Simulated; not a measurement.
## HfS2: B_T against temperature, fitted and tested on a withheld row

System: HfS2, 1 Hf and 2 S in the cell, space group P-3m1. Cell as run: a = 3.557, b = 3.557, c = 5.680 Å, angles 90.0, 90.0, 120.0°, 3 atoms. From the study “HfS2 (P-3m1): thermal expansion from first principles”.

Method: DFT LDA, scalar-relativistic, plane waves, PAW; PAW set soft_1. Settings shared by all rows: cutoff 487.2 eV, 9×9×6 k-mesh, fixed occupations, search for lower states off, 3×3×2 q-mesh, PAW set soft 1. The program's warnings: phonon interpolation lacks quadrupole term and thermal expansion settings.

Quasi-harmonic; a, b, c are the run's own cell vectors.

Computed values, one withheld:

| temperature (K) | B_T (GPa) |
| --- | --- |
| 0 | 32.69 |
| 50 | 32.52 |
| 100 | 32.20 |
| 150 | 31.85 |
| 200 | 31.49 |
| 250 | 31.12 |
| 298.15 | 30.77 |
| 300 | 30.75 |
| 350 | 30.39 |
| 400 | ? |
| 450 | 29.68 |
| 500 | 29.33 |
| 550 | 28.99 |
| 600 | 28.65 |
| 650 | 28.31 |
| 700 | 27.99 |
| 750 | 27.66 |
| 800 | 27.35 |

Q: Fit the rows given and predict the B_T at temperature = 400 K.

**Law.** Once most modes are excited, both the growth of the volume and the vibrations' own part of the curvature go almost in proportion to T, so B_T is close to a straight line. Only rows from 300 K up are used. In symbols, B_T = c0 + c1 τ, τ = T/100 K, with B_T in GPa.

**Fit.** Least squares on 10 rows: the means are 5.65 for τ and 28.91 for the value; the sums about the means are Sxx = 25.025 and Sxy = -17.05. So c1 = Sxy/Sxx = -0.68132 and c0 = 28.91 − c1 × 5.65 = 32.7595.

| temperature (K) | τ | computed | fit | computed − fit |
| --- | --- | --- | --- | --- |
| 300 | 3 | 30.75 | 30.716 | 0.034 |
| 350 | 3.5 | 30.39 | 30.375 | 0.015 |
| 450 | 4.5 | 29.68 | 29.694 | -0.014 |
| 500 | 5 | 29.33 | 29.353 | -0.023 |
| 550 | 5.5 | 28.99 | 29.012 | -0.022 |
| 600 | 6 | 28.65 | 28.672 | -0.022 |
| 650 | 6.5 | 28.31 | 28.331 | -0.021 |
| 700 | 7 | 27.99 | 27.990 | 0.000 |
| 750 | 7.5 | 27.66 | 27.650 | 0.010 |
| 800 | 8 | 27.35 | 27.309 | 0.041 |

The modulus falls by 0.681 GPa for each 100 K, 2.2 % of its value at 300 K.

**Prediction.** At temperature = 400 K, τ = 4, so the law predicts 30.034 GPa. The computed value is 30.03 GPa, within one unit of its last digit of the prediction. The row lies between fitted rows, so this is an interpolation. The miss is of the size of the rounding of the printed values.

The run (DFPT phonons and thermal expansion, LDA, HfS2, 3 atoms, k-mesh 9×9×6, cutoff 487.2 eV, q-mesh 3×3×2) took 3.5 min on 1 × NVIDIA GB200 (shared by up to 2 runs) with 18 threads of Arm Neoverse V2, shared host.

[Hosts, paths, dates, database ids (printed as entryN), source tags and the programs' standing remarks are cut or masked in the printed files.]

[A step with changed settings may run another functional than the one named; its input shows which.]

[Pressures of single members of a volume series are the stress at the run's cutoff; with an incomplete basis they can lie off −dE/dV of the same runs, and they are not shown converged.]
